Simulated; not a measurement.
# AlAs (F-43m): modes against uniaxial strain along [110], part 2 of 3

Aim: how do the optical modes of AlAs (F-43m) shift and split under this strain?

DFT PBE, scalar-relativistic, plane waves, PAW; PAW set soft_1.

So far. Step 3 (Tight relaxation): The forces vanish by symmetry and the pressure is 0.006 GPa, within the tolerances set. The cell now holds 23.49 Å³/atom.

**4. Zone-centre response at rest**

The modes at rest are the reference of the series, and the response to a field gives the dielectric tensor and the Born charges.

Contents of input.yaml:

```yaml
crystal:
  lattice:
    - [0.0, 2.8640192811, 2.8640192811]
    - [2.8640192811, 0.0, 2.8640192811]
    - [2.8640192811, 2.8640192811, 0.0]
  atoms:
    - { symbol: Al, position: [0.0, 0.0, 0.0] }
    - { symbol: As, position: [0.75, 0.75, 0.75] }
kpoints:
  mp_grid: { grid: [12, 12, 12] }
hamiltonian:
  xc: pbe
  pseudopotentials: { kind: paw, paw: { folder: soft_1 } }
scf:
  occupations: { method: fixed }
output:
  eigenvalues: true
phonons:
  method: dfpt
  dielectric: true
  rigid_motions: translations
```

The run is started by

```bash
$ dft run input.yaml --threads 4 --pin off --max-ram 10240MiB --backend cpu --events-out ev --progress --plain --runs-dir out
```

Numbers of over 12 decimals in the logs are rounded to 6 here.

The program printed:

```text
[...]
Crystal: 2 atoms, lattice volume = 46.985 Å³
Basis set: ecut = 420 eV, 941 PW (Γ), exchange–correlation on 60×60×60 points (8 copies of the dense FFT grid, shifted against one another)
Bands: 13, of which v1, the nominal top of the filled ones, is band 9 counted from 1 (8 counted from 0)
Symmetry: 24 space group operations
k-points: 280 of 1728 (irreducible under 4 space group operations, time reversal used)
[...]
SCF iter   1: F=—  HF=-5394.743495 eV  |F-HF|=—  |Δ(HF+E_count)|=         —  Δρ=3.51e-2  dr2=6.55e-1  ethr=3.10e-3  ⟨swp⟩=4.6  Hψ=18702  notcnv=0  defer=458
[...]
SCF iter   8: F=-5394.624367 eV  HF=-5394.624367 eV  |F-HF|=2.64e-11  |Δ(HF+E_count)|=   1.77e-9  Δρ=2.06e-7  dr2=1.91e-11  ethr=1.00e-12  ⟨swp⟩=8.1  Hψ=22188  notcnv=0
SCF 1 converged in 8 iterations: F = -5394.624367 eV  dr2 = 1.91e-11
[...]
NSCF: frozen V_eff on 1 k-points
DFPT response loops at Γ: preconditioner auto → none (the input reference at scf.mixing.eps_inf says where Resta's filter doesn't serve); β = 0.50; Broyden in place of MSR1
── the response to a field inside a basis, on 12×12×12 k-points: an SCF that follows is theirs, and a resumed run solves both again ──
Bands: 10, of which v1, the nominal top of the filled ones, is band 9 counted from 1 (8 counted from 0)
k-points: 182 of 1728 (irreducible under 6 space group operations, time reversal used)
[...]
Eigensolver: Dense (182 Hₖ)
SCF iter   1: F=—  HF=-5394.622826 eV  |F-HF|=—  |Δ(HF+E_count)|=         —  Δρ=6.34e-5  dr2=7.28e-7  ethr=1.00e-1
[...]
SCF iter   3: F=-5394.622827 eV  HF=-5394.622827 eV  |F-HF|=1.38e-8  |Δ(HF+E_count)|=   3.44e-7  Δρ=7.86e-6  dr2=2.49e-8  ethr=1.38e-9
SCF 1 converged in 3 iterations: F = -5394.622827 eV  dr2 = 2.49e-8
[...]
WARN: field response: ε∞ stands inside a basis, on 12×12×12 points; the force constants stand on the 12×12×12 k-mesh, whose period is 13.29 times the interband length at k = (0.0000, 0.0000, 0.0000), direct gap 1.779 eV, under 14: take them and everything formed from them as unconverged, and compare with a denser kpoints.mp_grid
SCF converged after 8 iterations
Free energy (F): -5394.624367 eV
[...]
Internal energy: -5394.624367 eV  (E = F + TS)
E sigma→0 (E₀):  -5394.624367 eV
Fermi energy:    5.736436 eV
[...]
--- Band table (eV; the first three rows and the last of 280) ---
  k-point 0: bands = [... 5 lower, -5.9311, 5.7364, 5.7364, 5.7364, 7.5154, 9.9792, 9.9792, 9.9792]
  k-point 1: bands = [... 5 lower, -5.8658, 4.9472, 5.6632, 5.6632, 8.0703, 10.0787, 10.1115, 10.1115]
  k-point 2: bands = [... 5 lower, -5.6761, 3.6643, 5.4839, 5.4839, 8.3817, 10.4016, 10.4016, 10.7818]
  k-point 279: bands = [... 5 lower, -4.0550, 0.7545, 2.7011, 3.0400, 10.0528, 11.2024, 11.3213, 11.7629]
--- Phonons (Γ-DFPT): 2 representative perturbations + reference, on 280 of 1728 k-points (Σ response iterations 6) ---
  k mesh reduced under 4 symmetry operations, with k and −k counted as one. Each operation leaves every solved perturbation unchanged. A smaller set is not considered because the run solves the response to a homogeneous field
  ASR residual: 1.203e-4 → 0.000e0 eV/Å²; symmetrization residual: 1.665e-6 eV/Å²
  ASR residual per site (eV/Å²): 3.17e-5 1.20e-4
  Γ frequencies (cm⁻¹): 0.00 0.00 0.00 345.39 345.39 345.39
  ε∞ (high-frequency dielectric tensor):
        9.493670     0.000000     0.000000
        0.000000     9.493670     0.000000
        0.000000     0.000000     9.493670
  ε⁰ (static dielectric tensor: ions relaxed, cell fixed):
       11.562291     0.000000     0.000000
        0.000000    11.562291    -0.000000
        0.000000    -0.000000    11.562291
  ε⁰ − ε∞ (ionic part):
        2.068621    -0.000000     0.000000
       -0.000000     2.068621    -0.000000
        0.000000    -0.000000     2.068621
  softest optical mode at Γ: 345.39 cm⁻¹; the repairs (sum rule, projections) moved no ω² at Γ by more than (0.73 cm⁻¹)²
  Born effective charges Z* (e; rows j = field, columns β = displacement):
    site 0:
         2.16203   -0.00000   -0.00000
        -0.00000    2.16203    0.00000
         0.00000    0.00000    2.16203
    site 1:
        -2.16203    0.00000    0.00000
         0.00000   -2.16203   -0.00000
        -0.00000   -0.00000   -2.16203
  Z* charge neutrality: 1.321e-4 e pre-enforcement
  solved inside a basis spanned on kpoints, on 12×12×12 k-points, its susceptibility summed on 16×16×16: ε∞ is read to err by 2.8e-2, Z* by 1.6e-2 e (field_mesh: kpoints solves on kpoints); Z* is corrected for what the basis lacks
  optical modes at Γ without the LO–TO term, one row a degenerate level:
      ω (cm⁻¹)  modes    IR ((D/Å)²/amu)
        345.39      3            16.3088
  optical modes at Γ + LO–TO along q̂ = [1.0000, 0.0000, 0.0000]:
      ω (cm⁻¹)  modes    IR ((D/Å)²/amu)
        345.39      2            10.8725
        381.17      1             5.4363
  optical modes at Γ + LO–TO along q̂ = [0.0000, 1.0000, 0.0000]:
      ω (cm⁻¹)  modes    IR ((D/Å)²/amu)
        345.39      2            10.8725
        381.17      1             5.4363
  optical modes at Γ + LO–TO along q̂ = [0.0000, 0.0000, 1.0000]:
      ω (cm⁻¹)  modes    IR ((D/Å)²/amu)
        345.39      2            10.8725
        381.17      1             5.4363
```

The job ended after 32 s (4 threads of Arm Neoverse V2, shared host; peak memory 0.87 GiB).

Reading the cycles: dr2 is the Hartree energy of the density residual (eV), the measure of convergence; HF is the Harris–Foulkes estimate of the energy, which meets the free energy F at convergence.

Numbers from this step:

* sum-rule residual before enforcement: 1.20e-4 eV/Å²
* miss of the charge sum rule: 1.32e-4 e
* estimated error of the dielectric tensor: 0.02768
* estimated error of the Born charges: 0.01575 e
* point group: -43m
* highest optical mode at the zone centre (no LO-TO term): 345.4 cm⁻¹
* lowest optical zone-centre mode: 345.4 cm⁻¹
* mean high-frequency dielectric constant: 9.494
* largest Born charge (third of the trace): 2.162 e
* mean static dielectric constant: 11.56
* top of the zone-centre spectrum with the field: 381.2 cm⁻¹

Without the LO-TO term. Patterns of degenerate modes are one choice out of their space. Modes at Γ, with each element's share of the kinetic energy:

| mode | frequency (cm⁻¹) | symmetry | Al % | As % |
| --- | --- | --- | --- | --- |
| 1 | 0.0 | acoustic | 26 | 74 |
| 2 | 0.0 | acoustic | 26 | 74 |
| 3 | 0.0 | acoustic | 26 | 74 |
| 4 | 345.4 | T2 | 74 | 26 |
| 5 | 345.4 | T2 | 74 | 26 |
| 6 | 345.4 | T2 | 74 | 26 |

Displacements in mode 5 (345.4 cm⁻¹), the largest set to 1:
```
Al1  1.00  0.00  0.00
As2 -0.36  0.00  0.00
```

Optical modes at the zone centre, without and with the macroscopic field of the longitudinal modes; each column is sorted by frequency, so a row need not hold one and the same mode. Modes with and without the field, by row:

| rank among optical modes | no field (cm⁻¹) | q along (1, 0, 0) (cm⁻¹) |
| --- | --- | --- |
| 1 | 345.4 | 345.4 |
| 2 | 345.4 | 345.4 |
| 3 | 345.4 | 381.2 |

Born charge (rows field, columns displacement) (e), principal values of the symmetric part by kind of site:

| atom | atoms with these values | low | middle | high | mean |
| --- | --- | --- | --- | --- | --- |
| Al1 | 1 | 2.16 | 2.16 | 2.16 | 2.16 |
| As2 | 1 | -2.16 | -2.16 | -2.16 | -2.16 |

In full for Al1:

```
2.16 0.00 0.00
0.00 2.16 0.00
0.00 0.00 2.16
```

High-frequency dielectric tensor:

```
9.49 0.00 0.00
0.00 9.49 0.00
0.00 0.00 9.49
```

Static dielectric tensor (ions relaxed, fixed cell):

```
11.56  0.00  0.00
 0.00 11.56  0.00
 0.00  0.00 11.56
```

Transverse modes. Infrared lines, with heights relative to the strongest:

| position (cm⁻¹) | label | relative intensity |
| --- | --- | --- |
| 345 | T2 | 100 |

Before it was imposed, the acoustic sum rule was missed by 1.2e-4 eV/Å² and the charge sum rule by 1.3e-4 e. Small misses are needed for a sound result but don't prove that mesh and cutoff are converged. The lowest optical mode is real, 345 cm⁻¹.

The log warns of the k mesh: “the force constants stand on the 12×12×12 k-mesh, whose period is 13.29 times the interband length at k = (0.0000, 0.0000, 0.0000), direct gap 1.779 eV, under 14: take them and everything formed from them as unconverged”. So the frequencies of this run count as unconverged too.

**5. Relaxation of a member: uniaxial strain of +4 % along [110]**

The cell takes a uniaxial strain of +4 % along [110]. The strained length and the angles are held, while the rest of the cell and the atoms relax.

input.yaml, the sections that differ from step 4:

```yaml
crystal:
  lattice:
    - [0.0578957025, 2.9206843499, 2.8233755409]
    - [2.9206843499, 0.0578957025, 2.8233755409]
    - [2.9785800523, 2.9785800523, -1.0e-10]
  atoms:
    - { symbol: Al, position: [-0.0020996401, -0.0020996401, 0.0020996401] }
    - { symbol: As, position: [0.7520996401, 0.7520996401, 0.7479003599] }
  conventional_axes: [[0, 0, 1], [1, -1, 0], [1, 1, -1]]
output:
  forces: true
  stress: true
  eigenvalues: true
relax:
  adjacent_minimum: "off"
  f_tol: 0.001
  max_steps: 60
  cell: { stress_tol: 0.01, fix: [a, angles] }
# kpoints, hamiltonian, scf: as in step 4
# phonons: removed
```

The program printed:

```text
[...]
Crystal: 2 atoms, lattice volume = 48.150 Å³
Basis set: ecut = 420 eV, 933 PW (Γ), exchange–correlation on 60×60×60 points (8 copies of the dense FFT grid, shifted against one another)
Bands: 13, of which v1, the nominal top of the filled ones, is band 9 counted from 1 (8 counted from 0)
Symmetry: 4 space group operations
[...]
k-points: 280 of 1728 (time reversal used)
[...]
--- Relaxed structure (3 steps of the walk, 3 accepted, 1 SCFs on fresh bases) ---
[...]
cell:  # Å, volume = 47.9059 Å³
    - [0.058006, 2.920574, 2.809274]
    - [2.920574, 0.058006, 2.809274]
    - [2.9785800523, 2.9785800523, -1.0274848941753555e-10]
  atoms:
    - { symbol: Al, position: [-0.00277892, -0.00277892, 0.00277892] }
    - { symbol: As, position: [0.752779, 0.752779, 0.747221] }
[key lines of the parts left out:]
SCF converged after 5 iterations
Free energy (F): -5394.601604 eV
Fermi energy:    5.645337 eV
P = ⅓ Tr σ = -1.2723 GPa (-12.723 kbar)
```

The job ended after 16 s (4 threads; peak memory 0.54 GiB; 63 s of CPU time).

Step by step:

| step | energy less that of the first step (eV) | largest force component (eV/Å) | pressure (GPa) | volume (Å³) |
| --- | --- | --- | --- | --- |
| 1 | 0.0000 | 0.0562 | -1.55 | 48.15 |
| 2 | -0.0006 | 0.0015 | -1.27 | 47.91 |
| 3 | -0.0006 | 0.0004 | -1.27 | 47.91 |
| 4* | -0.0005 | 0.0004 | -1.27 | 47.91 |

Relaxation steps marked * repeat the geometry before them on a plane-wave basis chosen anew for their cell, so energy and pressure can jump there.

The run keeps the 4 symmetry operations that it works with, so distortions that break them were not tested.

| conventional cell, symmetrised | before | after | change |
| --- | --- | --- | --- |
| a (Å) | 4.049 | 4.048 | -0.0 % |
| b (Å) | 4.212 | 4.212 | -0.0 % |
| c (Å) | 5.647 | 5.619 | -0.5 % |
| volume (Å³/atom) | 24.08 | 23.95 | -0.5 % |

The relaxed structure:

```cif
data_structure
_symmetry_space_group_name_H-M 'P 1'
_symmetry_Int_Tables_number 1
_cell_length_a 4.0528
_cell_length_b 4.0528
_cell_length_c 4.2123
_cell_angle_alpha 58.689
_cell_angle_beta 58.689
_cell_angle_gamma 59.926
_cell_volume 47.91
loop_
_atom_site_label
_atom_site_type_symbol
_atom_site_fract_x
_atom_site_fract_y
_atom_site_fract_z
_atom_site_occupancy
Al1 Al 0.99722 0.99722 0.00278 1
As2 As 0.75278 0.75278 0.74722 1
```

Numbers from this step:

```yaml
pressure: -1.272 GPa
gap_on_the_k_mesh: 1.225 eV
volume_per_atom: 23.95 Å³
```

The largest force component left is 0.37 meV/Å.

**6. Zone-centre modes of the member: uniaxial strain of +4 % along [110]**

The zone-centre modes follow for uniaxial strain of +4 % along [110].

input.yaml, the sections that differ from step 5:

```yaml
crystal:
  lattice:
    - [0.0580064438, 2.9205736086, 2.8092744352]
    - [2.9205736086, 0.0580064438, 2.8092744352]
    - [2.9785800523, 2.9785800523, -1.0e-10]
  atoms:
    - { symbol: Al, position: [-0.0027789156, -0.0027789156, 0.0027789156] }
    - { symbol: As, position: [0.7527789156, 0.7527789156, 0.7472210844] }
output:
  eigenvalues: true
phonons:
  method: dfpt
# kpoints, hamiltonian, scf: as in step 5
# relax: removed
```

The program printed:

```text
zone centre: on kpoints.mp_grid the ground state, and the responses unless they are solved on pairs of k-points, stand on 476 of the mesh's 1728 k-points, reduced under 2 symmetry operations, with k and −k counted as one. Each operation leaves every solved displacement unchanged or reverses it
[...]
Crystal: 2 atoms, lattice volume = 47.906 Å³
Basis set: ecut = 420 eV, 933 PW (Γ), exchange–correlation on 60×60×60 points (8 copies of the dense FFT grid, shifted against one another)
Bands: 13, of which v1, the nominal top of the filled ones, is band 9 counted from 1 (8 counted from 0)
Symmetry: 4 space group operations
k-points: 476 of 1728 (irreducible under 2 space group operations, time reversal used)
[...]
SCF iter   1: F=—  HF=-5394.718965 eV  |F-HF|=—  |Δ(HF+E_count)|=         —  Δρ=3.44e-2  dr2=6.50e-1  ethr=3.10e-3  ⟨swp⟩=4.6  Hψ=31777  notcnv=0  defer=845
[...]
SCF iter   9: F=-5394.601604 eV  HF=-5394.601604 eV  |F-HF|=5.46e-12  |Δ(HF+E_count)|=  7.09e-11  Δρ=9.11e-8  dr2=4.25e-12  ethr=1.00e-12  ⟨swp⟩=6.2  Hψ=27090  notcnv=0
SCF 1 converged in 9 iterations: F = -5394.601604 eV  dr2 = 4.25e-12
[...]
SCF converged after 9 iterations
Free energy (F): -5394.601604 eV
[...]
Internal energy: -5394.601604 eV  (E = F + TS)
E sigma→0 (E₀):  -5394.601604 eV
Fermi energy:    5.645338 eV
[...]
--- Band table (eV; the first three rows and the last of 476) ---
  k-point 0: bands = [... 5 lower, -6.0229, 5.3611, 5.6215, 5.6453, 7.1193, 9.5806, 9.7569, 9.9876]
  k-point 1: bands = [... 5 lower, -5.9614, 4.6385, 5.5093, 5.5436, 7.7345, 9.6863, 9.8599, 10.1041]
  k-point 2: bands = [... 5 lower, -5.7828, 3.3844, 5.3519, 5.3625, 8.1638, 9.9801, 10.3395, 10.4975]
  k-point 475: bands = [... 5 lower, -4.1677, 0.4649, 3.1383, 3.5477, 6.8705, 7.7041, 15.3214, 15.4991]
[...]
ASR residual: 4.178e-5 → 0.000e0 eV/Å²; symmetrization residual: 1.477e-6 eV/Å²
  ASR residual per site (eV/Å²): 1.29e-5 4.18e-5
  Γ frequencies (cm⁻¹): 0.00 0.00 0.00 329.69 335.50 344.39
  non-analytic LO–TO correction: not included (Born effective charges unavailable; polar crystals: no LO–TO splitting at Γ)
```

Elapsed: 31 s, on 4 threads; peak memory 1.1 GiB.

Numbers from this step:

```yaml
sum_rule_residual_before_enforcement: 4.18e-5 eV/Å²
point_group: mm2
highest_optical_mode_at_the_zone_centre_no_lo_to_term: 344.4 cm⁻¹
lowest_optical_zone_centre_mode: 329.7 cm⁻¹
```

Without the LO-TO term. Patterns of degenerate modes are one choice out of their space. The modes at Γ (shares of kinetic energy by element, %):

| mode | frequency (cm⁻¹) | symmetry | Al % | As % |
| --- | --- | --- | --- | --- |
| 1 | 0.0 | acoustic | 26 | 74 |
| 2 | 0.0 | acoustic | 26 | 74 |
| 3 | 0.0 | acoustic | 26 | 74 |
| 4 | 329.7 | B2 | 74 | 26 |
| 5 | 335.5 | A1 | 74 | 26 |
| 6 | 344.4 | B1 | 74 | 26 |

Without the LO-TO term the lowest optical mode is real, 330 cm⁻¹, and the highest lies at 344.4 cm⁻¹.

**7. Relaxation of a member: uniaxial strain of -4 % along [110]**

The cell takes a uniaxial strain of -4 % along [110]. The strained length and the angles are held, while the rest of the cell and the atoms relax.

input.yaml, the sections that differ from step 6:

```yaml
crystal:
  lattice:
    - [-0.0584046641, 2.8078631739, 2.9026660956]
    - [2.8078631739, -0.0584046641, 2.9026660956]
    - [2.7494585099, 2.7494585099, 0.0]
  atoms:
    - { symbol: Al, position: [0.0022149584, 0.0022149584, -0.0022149584] }
    - { symbol: As, position: [0.7477850416, 0.7477850416, 0.7522149584] }
  conventional_axes: [[0, 0, 1], [1, -1, 0], [1, 1, -1]]
output:
  forces: true
  stress: true
  eigenvalues: true
relax:
  adjacent_minimum: "off"
  f_tol: 0.001
  max_steps: 60
  cell: { stress_tol: 0.01, fix: [a, angles] }
# kpoints, hamiltonian, scf: as in step 6
# phonons: removed
```

The program printed:

```text
[...]
Crystal: 2 atoms, lattice volume = 45.750 Å³
Basis set: ecut = 420 eV, 905 PW (Γ), exchange–correlation on 54×54×54 points (8 copies of the dense FFT grid, shifted against one another)
Bands: 13, of which v1, the nominal top of the filled ones, is band 9 counted from 1 (8 counted from 0)
Symmetry: 4 space group operations
[...]
k-points: 280 of 1728 (time reversal used)
[...]
--- Relaxed structure (3 steps of the walk, 3 accepted, 1 SCFs on fresh bases) ---
[...]
cell:  # Å, volume = 45.9585 Å³
    - [-0.058851, 2.808310, 2.914986]
    - [2.808310, -0.058851, 2.914986]
    - [2.7494585099, 2.7494585099, 4.736114486580335e-11]
  atoms:
    - { symbol: Al, position: [0.00297922, 0.00297922, -0.00297922] }
    - { symbol: As, position: [0.747021, 0.747021, 0.752979] }
[key lines of the parts left out:]
SCF converged after 5 iterations
Free energy (F): -5394.598029 eV
Fermi energy:    6.233815 eV
P = ⅓ Tr σ = 1.5204 GPa (15.204 kbar)
```

Wall time 15 s (4 threads); peak memory 0.52 GiB; 59 s of CPU time.

(Part 2 of 3 ends here.)

[Logs are printed without paths, hosts, clocks, repeated set-up lines and the standing remarks that a program may print on its own settings, such as how far it seeks lower states.]

[Hosts, paths, dates, database ids (printed as entryN), source tags and the programs' standing remarks are cut or masked in the printed files.]
